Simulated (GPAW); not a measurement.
TlBr (Pm-3m): refractive index against wavelength

The refractive index of TlBr (Pm-3m) below the direct gap (1.63 eV on the mesh) is read from one computed spectrum, n = √(Re ε).

Symmetry: Pm-3m, No. 221, cubic system. Conventional cell: a = 3.980 Å, b = 3.980 Å, c = 3.980 Å, α = 90.00°, β = 90.00°, γ = 90.00°. Tl on site a is surrounded by 8 Br at 3.45 Å. Br on site b is surrounded by 8 Tl at 3.45 Å.

Method: GPAW 26.7.0, LDA, RPA, k-mesh 10×10×10, local fields up to 80 eV, Lorentzian half width 0.1 eV.

Launch of the response step: `OMP_NUM_THREADS=1 python df.py`. The run took 65 s, its band step included, on 1 thread of Arm Neoverse V2, with other jobs on the host.

| wavelength (nm) | photon energy E (eV) | n |
| --- | --- | --- |
| 3000 | 0.413 | 2.4679 |
| 2000 | 0.620 | 2.4811 |
| 1550 | 0.800 | 2.4978 |
| 1310 | 0.946 | 2.5157 |
| 1064 | 1.165 | ? |

In the single-oscillator model n² − 1 = E₀E_d/(E₀² − E²), so 1/(n² − 1) = E₀/E_d − E²/(E₀E_d) is linear in E².

Working, on the rows shown:

| x = E² (eV²) | y = 1/(n² − 1) |
| --- | --- |
| 0.170801 | 0.196443 |
| 0.384302 | 0.193954 |
| 0.639837 | 0.190876 |
| 0.895757 | 0.187661 |

Means: x̄ = 0.52267, ȳ = 0.19223. Σ(x − x̄)(y − ȳ) = -0.003584, Σ(x − x̄)² = 0.2959. Slope = -0.003584 / 0.2959 = -0.01211; intercept = ȳ − slope · x̄ = 0.19857. Turned back into n, the line misses the rows shown by at most 0.00034.

Task: Predict the last column of the withheld row from the fit.

Result: At x = 1.3578 the line gives y = 0.18212, that is 2.5477. The run gave 2.5520, so the extrapolation is off by 0.0043, 5 % of the range in the table.

Refitted with all rows, the slope is -0.01268 and the intercept 0.19881. These give E₀ = √(intercept/−slope) = 3.96 eV and E_d = E₀/intercept = 19.9 eV; E₀ is 2.4 times the direct gap. The electronic limit at long wavelengths, without lattice vibrations, is n = √(1 + 1/intercept) = 2.456. Excitons are left out. The values come from a sum over the points of one k-mesh and carry its error, which grows as the direct gap shrinks. Spin-orbit coupling is left out.
